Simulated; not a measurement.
# NMR shift of metallic TiGe2 from a Zeeman field

Wanted: spin susceptibility and spin part of the Knight shift of TiGe2, from the response to a Zeeman field.

Calculated with an electronic-structure code; DFT, PBE, plane-wave PAW, default files (PAW set soft_2), collinear spin, scalar-relativistic.

The database entry behind the starting cell is an old determination (1944), so it need not match the best structure at ambient conditions.

### 1. The structure

The structure is orthorhombic, space group Fddd (No. 70). The conventional cell has a = 5.030 Å, b = 8.594 Å, c = 8.864 Å, α = 90.00°, β = 90.00°, γ = 90.00°. Nearest to Ge lie 2 Ti at 2.60 Å and 2 Ge at 2.60 Å. Nearest to Ti lie 4 Ge at 2.60 Å. Farther neighbours are not listed.

The cell is an entry of the Crystallography Open Database; it need not be the form that is stable at ambient conditions.

### 2. The crystal in a Zeeman field

A field acting on the spins alone polarises the electrons at the Fermi level, and through exchange the cores. The spin density that this leaves at a nucleus gives the contact field (2μ₀/3) μB ρ_s, and its ratio to B is the isotropic contact shift K; the spin-dipolar anisotropy is not included. The field, 400 T, is far above laboratory fields so that the moment stands clear of numerical noise; it splits the spins by 46 meV, against a smearing of 50 meV. The net moment comes from states near the Fermi level, so the mesh must be dense.

The input, input.yaml:

```yaml
crystal:
  lattice:
    - [0.0, 4.297, 4.432]
    - [2.515, 0.0, 4.432]
    - [2.515, 4.297, 0.0]
  atoms:
    - { symbol: Ge, position: [0.917, 0.917, 0.583] }
    - { symbol: Ge, position: [0.583, 0.583, 0.917] }
    - { symbol: Ge, position: [0.333, 0.333, 0.667] }
    - { symbol: Ge, position: [0.667, 0.667, 0.333] }
    - { symbol: Ti, position: [0.25, 0.25, 0.25] }
    - { symbol: Ti, position: [0.0, 0.0, 0.0] }
kpoints:
  mp_grid: { grid: [9, 9, 9] }
scf:
  lower_state_search: "off"
  occupations: { method: fermi_dirac, width: 0.05 }
  convergence: { dr2_threshold: 1.0e-10 }
hamiltonian:
  xc: pbe
output:
  efg:
    contact_densities: true
    quadrupole_moments_barn: { Ge: -0.196, Ti: 0.302 }
  forces: false
  dos: { de: 0.02 }
  write_density: true
  write_potential: true
  elf: true
  volumetric_format: npy
magnetization:
  spin_polarized: true
  magnetic_field: 400
```

Started as:

```
dft run input.yaml --threads 4 --pin off --max-ram 8192MiB --backend cpu --events-out ev --progress --plain --runs-dir out
```

Numbers of over 12 decimals in the logs are rounded to 6 here.

Log:

```text
[a pick of lines, long numbers rounded; other set-up, energy and force rows are left out]
Functional definition: PBE
Basis set: ecut = 420 eV, 1905 PW (Γ)
Symmetry: 8 space group operations
k-points: 125 of 729
SCF iter   1: F=—  HF=-22183.601500 eV  |F-HF|=—  |Δ(HF+E_count)|=         —  Δρ=3.52e-2 (↑3.52e-2 ↓3.44e-2)  dr2=1.03e1  dr2_m=3.15e-4  M=0.048 μB ∫|m|=0.048 μB  β_m=1.00  ethr=3.10e-3  ⟨swp⟩=6.0  Hψ=40819  notcnv=0  defer=9
preconditioner: auto → Kerker (q_TF=auto, 2.648 Å⁻¹)  [metal: Δε(μ)=0.001 eV  Ē_g=17.140 eV  σ=0.050 eV  W_gap=0.00  n_scr=34 (ndim 8)  ℏωp=30.4 eV  f_vac=0.000  D(μ)=2.10/eV (n_scr^D=12)]
SCF iter   2: F=—  HF=-22182.312623 eV  |F-HF|=—  |Δ(HF+E_count)|=    1.29e0  Δρ=1.71e-2 (↑1.71e-2 ↓1.70e-2)  dr2=2.33e0  dr2_m=6.69e-6  M=0.056 μB ∫|m|=0.056 μB  β_m=1.00  ethr=3.10e-3  ⟨swp⟩=2.8  Hψ=19874  notcnv=0  defer=400
SCF iter   3: F=—  HF=-22177.954401 eV  |F-HF|=—  |Δ(HF+E_count)|=    4.36e0  Δρ=5.55e-2 (↑5.55e-2 ↓4.42e-2)  dr2=1.18e0  dr2_m=2.09e0  M=4.844 μB ∫|m|=4.844 μB  ethr=2.91e-3  ⟨swp⟩=2.1  Hψ=14366  notcnv=0  defer=400
SCF iter   4: F=—  HF=-22181.117540 eV  |F-HF|=—  |Δ(HF+E_count)|=         —  Δρ=3.60e-2 (↑3.60e-2 ↓3.22e-2)  dr2=6.19e-1  dr2_m=9.33e-1  M=1.158 μB ∫|m|=1.366 μB  β_m=0.30  ethr=1.48e-3  ⟨swp⟩=2.4  Hψ=15992  notcnv=0  defer=232
SCF iter   5: F=—  HF=-22181.348483 eV  |F-HF|=—  |Δ(HF+E_count)|=   2.31e-1  Δρ=2.89e-2 (↑2.89e-2 ↓2.56e-2)  dr2=3.93e-1  dr2_m=5.94e-1  M=0.898 μB ∫|m|=1.107 μB  β_m=0.30  ethr=7.73e-4  ⟨swp⟩=2.0  Hψ=13689  notcnv=0  defer=234
SCF iter   6: F=—  HF=-22181.408619 eV  |F-HF|=—  |Δ(HF+E_count)|=   6.01e-2  Δρ=2.09e-2 (↑1.99e-2 ↓2.09e-2)  dr2=5.23e-3  dr2_m=3.63e-1  M=0.725 μB ∫|m|=0.917 μB  β_m=0.30  ethr=4.91e-4  ⟨swp⟩=2.4  Hψ=23222  notcnv=0  defer=234
SCF iter   7: F=—  HF=-22181.516750 eV  |F-HF|=—  |Δ(HF+E_count)|=   1.08e-1  Δρ=1.64e-2 (↑1.64e-2 ↓1.62e-2)  dr2=3.49e-3  dr2_m=2.32e-1  M=0.585 μB ∫|m|=0.761 μB  β_m=0.30  ethr=6.54e-6  ⟨swp⟩=2.0  Hψ=23646  notcnv=0  defer=310
SCF iter   8: F=—  HF=-22181.584084 eV  |F-HF|=—  |Δ(HF+E_count)|=   6.73e-2  Δρ=1.33e-2 (↑1.33e-2 ↓1.27e-2)  dr2=1.64e-3  dr2_m=1.49e-1  M=0.475 μB ∫|m|=0.635 μB  β_m=0.30  ethr=4.36e-6  ⟨swp⟩=2.0  Hψ=23385  notcnv=0  defer=310
SCF iter   9: F=—  HF=-22181.626689 eV  |F-HF|=—  |Δ(HF+E_count)|=   4.26e-2  Δρ=1.04e-2 (↑1.04e-2 ↓1.04e-2)  dr2=2.25e-4  dr2_m=9.48e-2  M=0.391 μB ∫|m|=0.533 μB  β_m=0.30  ethr=2.05e-6  ⟨swp⟩=2.0  Hψ=14840  notcnv=0  defer=310
SCF iter  10: F=—  HF=-22181.653370 eV  |F-HF|=—  |Δ(HF+E_count)|=   2.67e-2  Δρ=8.35e-3 (↑8.34e-3 ↓8.35e-3)  dr2=1.88e-4  dr2_m=6.10e-2  M=0.325 μB ∫|m|=0.449 μB  β_m=0.53  ethr=2.81e-7  ⟨swp⟩=2.0  Hψ=21904  notcnv=0  defer=310
SCF iter  11: F=—  HF=-22181.699472 eV  |F-HF|=—  |Δ(HF+E_count)|=   4.61e-2  Δρ=1.74e-3 (↑1.74e-3 ↓1.63e-3)  dr2=4.04e-5  dr2_m=2.48e-3  M=0.117 μB ∫|m|=0.154 μB  β_m=0.82  ethr=2.35e-7  ⟨swp⟩=3.0  Hψ=26455  notcnv=0  defer=314
SCF iter  12: F=—  HF=-22181.701790 eV  |F-HF|=—  |Δ(HF+E_count)|=   2.32e-3  Δρ=2.67e-4 (↑1.96e-4 ↓2.67e-4)  dr2=3.07e-5  dr2_m=4.32e-5  M=0.071 μB ∫|m|=0.073 μB  β_m=0.91  ethr=5.05e-8  ⟨swp⟩=3.0  Hψ=25383  notcnv=0  defer=301
SCF iter  13: F=—  HF=-22181.701695 eV  |F-HF|=—  |Δ(HF+E_count)|=         —  Δρ=6.09e-4 (↑4.23e-4 ↓6.09e-4)  dr2=7.28e-5  dr2_m=2.29e-4  M=0.051 μB ∫|m|=0.051 μB  β_m=0.91  ethr=3.84e-8  ⟨swp⟩=7.1  Hψ=35411  notcnv=0  defer=155
SCF iter  14: F=—  HF=-22181.701866 eV  |F-HF|=—  |Δ(HF+E_count)|=   1.71e-4  Δρ=3.43e-4 (↑3.43e-4 ↓1.07e-4)  dr2=1.21e-4  dr2_m=3.67e-5  M=0.061 μB ∫|m|=0.061 μB  β_m=0.96  ethr=3.84e-8  ⟨swp⟩=2.0  Hψ=24138  notcnv=0  defer=170
SCF iter  15: F=—  HF=-22181.701901 eV  |F-HF|=—  |Δ(HF+E_count)|=   3.51e-5  Δρ=2.59e-4 (↑1.05e-4 ↓2.59e-4)  dr2=1.62e-4  dr2_m=7.36e-6  M=0.065 μB ∫|m|=0.065 μB  β_m=0.81  ethr=3.84e-8  ⟨swp⟩=2.0  Hψ=21734  notcnv=0  defer=170
[...]
SCF iter  20: F=-22181.701871 eV  HF=-22181.701871 eV  |F-HF|=3.64e-12  |Δ(HF+E_count)|=  3.27e-11  Δρ=2.59e-8 (↑2.17e-8 ↓2.59e-8)  dr2=5.02e-13  dr2_m=3.90e-13  M=0.068 μB ∫|m|=0.068 μB  ethr=1.00e-12  ⟨swp⟩=1.0  Hψ=24685  notcnv=0
SCF converged after 20 iterations
Magnetization: 0.0675 μB (40.0338 up, 39.9662 down)
Absolute magnetization: 0.0676 μB (∫|ρ↑−ρ↓|, with the PAW one-centre terms)
Per-site moments (μB) at R_I (Å): [(0.0018464, 1.070803), (0.0018464, 1.070803), (0.0018464, 1.070803), (0.0018464, 1.070803), (0.019788, 1.070803), (0.019788, 1.070803)]
Free energy (F): -22181.701871 eV
Fermi energy:    13.811817 eV
--- PAW observables at the nuclei: V_zz in 10²¹ V/m², potentials from the cell's mean, atoms counted from 1 ---
  atom   1  Ge V_zz =   -11.866116   η = 0.1879   by run symmetry: allowed   C_q = +56.2366 MHz
            electrostatic potential = -4327.215425 V   contact ρ = 210260.185259 e/Å³   contact ρ_s (e/Å³): all electrons +0.010697, valence +0.010575
  atom   2  Ge V_zz =   -11.866116   η = 0.1879   by run symmetry: allowed   C_q = +56.2366 MHz
            electrostatic potential = -4327.215425 V   contact ρ = 210260.185259 e/Å³   contact ρ_s (e/Å³): all electrons +0.010697, valence +0.010575
  atom   3  Ge V_zz =   -11.866116   η = 0.1879   by run symmetry: allowed   C_q = +56.2366 MHz
            electrostatic potential = -4327.215425 V   contact ρ = 210260.185259 e/Å³   contact ρ_s (e/Å³): all electrons +0.010697, valence +0.010575
  atom   4  Ge V_zz =   -11.866116   η = 0.1879   by run symmetry: allowed   C_q = +56.2366 MHz
            electrostatic potential = -4327.215425 V   contact ρ = 210260.185259 e/Å³   contact ρ_s (e/Å³): all electrons +0.010697, valence +0.010575
  atom   5  Ti V_zz =    -3.271855   η = 0.7534   by run symmetry: allowed   C_q = -23.8922 MHz
            electrostatic potential = -2532.499194 V   contact ρ = 56780.510982 e/Å³   contact ρ_s (e/Å³): all electrons -0.015356, valence +0.022210
  atom   6  Ti V_zz =    -3.271855   η = 0.7534   by run symmetry: allowed   C_q = -23.8922 MHz
            electrostatic potential = -2532.499194 V   contact ρ = 56780.510982 e/Å³   contact ρ_s (e/Å³): all electrons -0.015356, valence +0.022210
--- Band table (eV; the first three rows and the last of 250) ---
  k-point 0 ↑: bands = ["-42.9252", "-42.9093", "-19.2976", "-19.2229", "-19.2210", "-19.2197", "-19.2098", "-19.1496", "-10.6886", "-10.6690", "-10.6208", "-10.6115", "-10.5909", "-10.5812", "-10.5701", "-10.5672", "-10.5641", "-10.5461", "-10.5357", "-10.5191", "-10.5173", "-10.5143", "-10.5055", "-10.4987", "-10.4897", "-10.4740", "-10.4681", "-10.4282", "0.9822", "6.4079", "6.5506", "8.7724", "8.8514", "9.3913", "10.2509", "11.5134", "11.6542", "11.9970", "12.0009", "12.1915", "12.8463", "15.4466", "16.0463", "16.2158", "16.4076", "16.8392", "16.9302", "16.9645"]
  k-point 1 ↑: bands = ["-42.9249", "-42.9097", "-19.2964", "-19.2318", "-19.2223", "-19.2125", "-19.2079", "-19.1509", "-10.6893", "-10.6719", "-10.6202", "-10.6050", "-10.5986", "-10.5832", "-10.5736", "-10.5659", "-10.5590", "-10.5458", "-10.5368", "-10.5179", "-10.5165", "-10.5115", "-10.5076", "-10.4989", "-10.4877", "-10.4708", "-10.4690", "-10.4303", "1.0995", "6.0923", "6.5666", "7.9896", "9.3099", "9.7920", "10.2642", "11.3549", "11.5944", "11.7322", "12.2733", "12.6802", "12.8340", "15.3450", "16.0433", "16.1618", "16.4002", "16.4854", "16.7063", "16.8778"]
  k-point 2 ↑: bands = ["-42.9238", "-42.9107", "-19.2934", "-19.2421", "-19.2243", "-19.2102", "-19.2009", "-19.1541", "-10.6902", "-10.6754", "-10.6274", "-10.6069", "-10.5939", "-10.5933", "-10.5671", "-10.5669", "-10.5565", "-10.5438", "-10.5330", "-10.5161", "-10.5147", "-10.5104", "-10.5079", "-10.4981", "-10.4838", "-10.4741", "-10.4621", "-10.4358", "1.4437", "5.6273", "6.0755", "7.5508", "9.3025", "9.8949", "10.6046", "11.0405", "11.8832", "12.2604", "12.5706", "12.6793", "13.3559", "15.0507", "15.9110", "15.9827", "16.1803", "16.2965", "16.6527", "16.9312"]
  k-point 124 ↓: bands = ["-42.8517", "-42.8513", "-19.1985", "-19.1944", "-19.1640", "-19.1610", "-19.1061", "-19.1049", "-10.6366", "-10.6333", "-10.5711", "-10.5688", "-10.5572", "-10.5497", "-10.5284", "-10.5239", "-10.5142", "-10.5135", "-10.4730", "-10.4729", "-10.4647", "-10.4634", "-10.4468", "-10.4464", "-10.4331", "-10.4316", "-10.3993", "-10.3992", "2.8405", "2.8639", "6.9797", "7.6116", "9.2975", "10.1265", "11.0954", "11.6172", "11.9009", "12.1828", "12.6992", "12.8333", "14.7947", "14.8440", "16.1472", "16.2028", "16.2756", "16.5037", "16.7516", "16.8091"]
```

Elapsed: 46 s, on 4 threads of Arm Neoverse V1, shared host; peak memory 1 GiB.

The moment is 0.0675 μB a cell, a spin susceptibility of 15.7 × 10⁻⁶ emu per mole of atoms. With 7.769 T for 1 e/Å³:

```csv
site,nucleus,contact shift (ppm),from valence states,rest (mostly cores)
Ge,73Ge,208,205,2.4
Ti,47Ti,-298,431,-730
```

The split depends on the files: semicore shells that they treat as valence count in the first part.

Spin density in the ac plane of the conventional cell at fractional y = 0.000, with atoms of Ge and Ti within 0.2 Å of it.

Values in units of 1e-2 e/Å³, 24 rows by 14 columns, each cell a mean:
```
1.3 0.8 0.4 0.2 0.1 0.1 0.0 0.0 0.0 0.1 0.1 0.2 0.6 1.1
0.5 0.3 0.2 0.1 0.1 0.1 0.0 0.0 0.0 0.1 0.1 0.1 0.2 0.4
0.2 0.1 0.1 0.1 0.1 0.0 0.0 0.0 0.0 0.0 0.1 0.1 0.1 0.1
0.1 0.0 0.0 0.0 0.0 0.0 0.0 0.0 0.0 0.0 0.0 0.0 0.0 0.1
0.0 0.0 0.0 0.0 0.0 0.0 0.0 0.0 0.0 0.0 0.0 0.0 0.0 0.0
0.0 0.0 0.0 0.0 0.0 0.0 0.0 0.0 0.0 0.0 0.0 0.0 0.0 0.0
0.0 0.0 0.0 0.0 0.0 0.0 0.0 0.0 0.0 0.0 0.0 0.0 0.0 0.0
0.0 0.0 0.0 0.0 0.0 0.0 0.0 0.0 0.0 0.0 0.0 0.0 0.0 0.0
0.0 0.0 0.0 0.0 0.0 0.1 0.1 0.1 0.1 0.0 0.0 0.0 0.0 0.0
0.0 0.0 0.1 0.1 0.1 0.1 0.2 0.3 0.2 0.1 0.1 0.1 0.0 0.0
0.0 0.0 0.1 0.1 0.2 0.3 0.7 0.8 0.5 0.2 0.1 0.1 0.1 0.0
0.0 0.0 0.1 0.1 0.3 0.8 1.4 1.6 1.1 0.5 0.2 0.1 0.1 0.0
0.0 0.0 0.1 0.1 0.2 0.6 1.1 1.3 0.8 0.4 0.2 0.1 0.1 0.0
0.0 0.0 0.1 0.1 0.1 0.2 0.4 0.5 0.3 0.2 0.1 0.1 0.1 0.0
0.0 0.0 0.0 0.1 0.1 0.1 0.1 0.2 0.1 0.1 0.1 0.1 0.0 0.0
0.0 0.0 0.0 0.0 0.0 0.0 0.1 0.1 0.0 0.0 0.0 0.0 0.0 0.0
0.0 0.0 0.0 0.0 0.0 0.0 0.0 0.0 0.0 0.0 0.0 0.0 0.0 0.0
0.0 0.0 0.0 0.0 0.0 0.0 0.0 0.0 0.0 0.0 0.0 0.0 0.0 0.0
0.0 0.0 0.0 0.0 0.0 0.0 0.0 0.0 0.0 0.0 0.0 0.0 0.0 0.0
0.0 0.0 0.0 0.0 0.0 0.0 0.0 0.0 0.0 0.0 0.0 0.0 0.0 0.0
0.1 0.1 0.0 0.0 0.0 0.0 0.0 0.0 0.0 0.0 0.0 0.0 0.1 0.1
0.3 0.2 0.1 0.1 0.1 0.0 0.0 0.0 0.0 0.1 0.1 0.1 0.1 0.2
0.8 0.5 0.2 0.1 0.1 0.1 0.0 0.0 0.0 0.1 0.1 0.2 0.3 0.7
1.6 1.1 0.5 0.2 0.1 0.1 0.0 0.0 0.0 0.1 0.1 0.3 0.8 1.4
```
Columns run along a (5.0 Å), rows up along c (8.9 Å), edges of the conventional cell, whose origin can differ from the input's. Atoms in or near the plane, at fractional coordinates: Ge at (0.00, 0.33), Ge at (0.50, 0.83), Ge at (0.50, 0.17), Ge at (0.00, 0.67), Ti at (0.00, 0.00), Ti at (0.50, 0.50).

### 3. Is the response linear?

The shift is a ratio that holds only while the moment grows in step with the field, so the field is doubled.

input.yaml, as its differences from that of step 2:

```diff
@@ -25,9 +25,4 @@
   forces: false
-  dos: { de: 0.02 }
-  write_density: true
-  write_potential: true
-  elf: true
-  volumetric_format: npy
 magnetization:
   spin_polarized: true
-  magnetic_field: 400
+  magnetic_field: 800
```

Log:

```text
[a pick of lines, long numbers rounded; other set-up, energy and force rows are left out]
[...]
Basis set: ecut = 420 eV, 1905 PW (Γ)
Symmetry: 8 space group operations
k-points: 125 of 729
[...]
SCF converged after 18 iterations
Magnetization: 0.1341 μB (40.0670 up, 39.9330 down)
Absolute magnetization: 0.1342 μB (∫|ρ↑−ρ↓|, with the PAW one-centre terms)
Per-site moments (μB) at R_I (Å): [(0.00365103, 1.070803), (0.00365103, 1.070803), (0.00365103, 1.070803), (0.00365103, 1.070803), (0.039356, 1.070803), (0.039356, 1.070803)]
Free energy (F): -22181.704206 eV
Fermi energy:    13.815162 eV
[...]
atom   1  Ge V_zz =   -11.864176   η = 0.1870   by run symmetry: allowed   C_q = +56.2274 MHz
[...]
atom   2  Ge V_zz =   -11.864176   η = 0.1870   by run symmetry: allowed   C_q = +56.2274 MHz
[...]
atom   3  Ge V_zz =   -11.864176   η = 0.1870   by run symmetry: allowed   C_q = +56.2274 MHz
[...]
atom   4  Ge V_zz =   -11.864176   η = 0.1870   by run symmetry: allowed   C_q = +56.2274 MHz
[...]
atom   5  Ti V_zz =    -3.271518   η = 0.7552   by run symmetry: allowed   C_q = -23.8897 MHz
[...]
atom   6  Ti V_zz =    -3.271518   η = 0.7552   by run symmetry: allowed   C_q = -23.8897 MHz
[...]
```

Elapsed: 37 s, on 4 threads; peak memory 1 GiB; 2.4 min of CPU time.

The moment goes from 0.0675 to 0.134 μB, a factor of 1.99, and the shift of Ge from 208 to 185 ppm. The response is not linear at these fields: Ge moves by -23 ppm, so the values depend on the field used.

### 4. Other settings

Each row names what differs in the settings from the first run, the PAW files staying the same unless named (PBE, default files (PAW set soft_2), mesh 9×9×9, fermi dirac smearing of 0.05 eV, cutoff 420 eV, 400 T). Shifts in ppm; times on 4 threads of Arm Neoverse V1, shared host.

```csv
run,time,χ_s (10⁻⁶ emu/mol),Ge,Ti
first run,46 s,15.7,208,-298
"JTH files, cutoff 1230 eV",2.8 min,15.7,219,-303
fermi dirac 0.1 eV,45 s,16.2,113,-322
mesh 5×5×5,10 s,29.4,-50,-553
```

### 5. Outcome

```
73Ge contact shift  : 208 ppm
47Ti contact shift  : -298 ppm
spin susceptibility : 15.7 × 10⁻⁶ emu per mole of atoms
```

In words: The spin part of the Knight shift is 208 ppm on Ge and -298 ppm on Ti in the first run. For its size, with shifts under 60 ppm counted as 60, Ge moves most with the settings. Widening the smearing to 0.1 eV changes the shift of Ge by -95 ppm. No row of the table has a finer mesh on this cell, so the value may still hold a sampling error; the coarser mesh 5×5×5 differs by -258 ppm on Ge. Other files change the shift of Ge by +11 ppm (JTH files, with their own cutoff). Over the rows of this table on the first cell the shift spans -50 to 219 ppm on Ge and -553 to -298 ppm on Ti. On Ge the runs differ even in sign. On Ti the cores give a negative part that outweighs the valence part, as is usual where d states carry the induced moment. 1 further run of this session (failed, refused or on trial settings) is not shown. The orbital shift is left out; on d- and f-block metals such as Ti it can be large.

[Logs are printed without paths, hosts, clocks, repeated set-up lines and the standing remarks that a program may print on its own settings, such as how far it seeks lower states.]

[Hosts, paths, dates, database ids (printed as entryN), source tags and the programs' standing remarks are cut or masked in the printed files.]
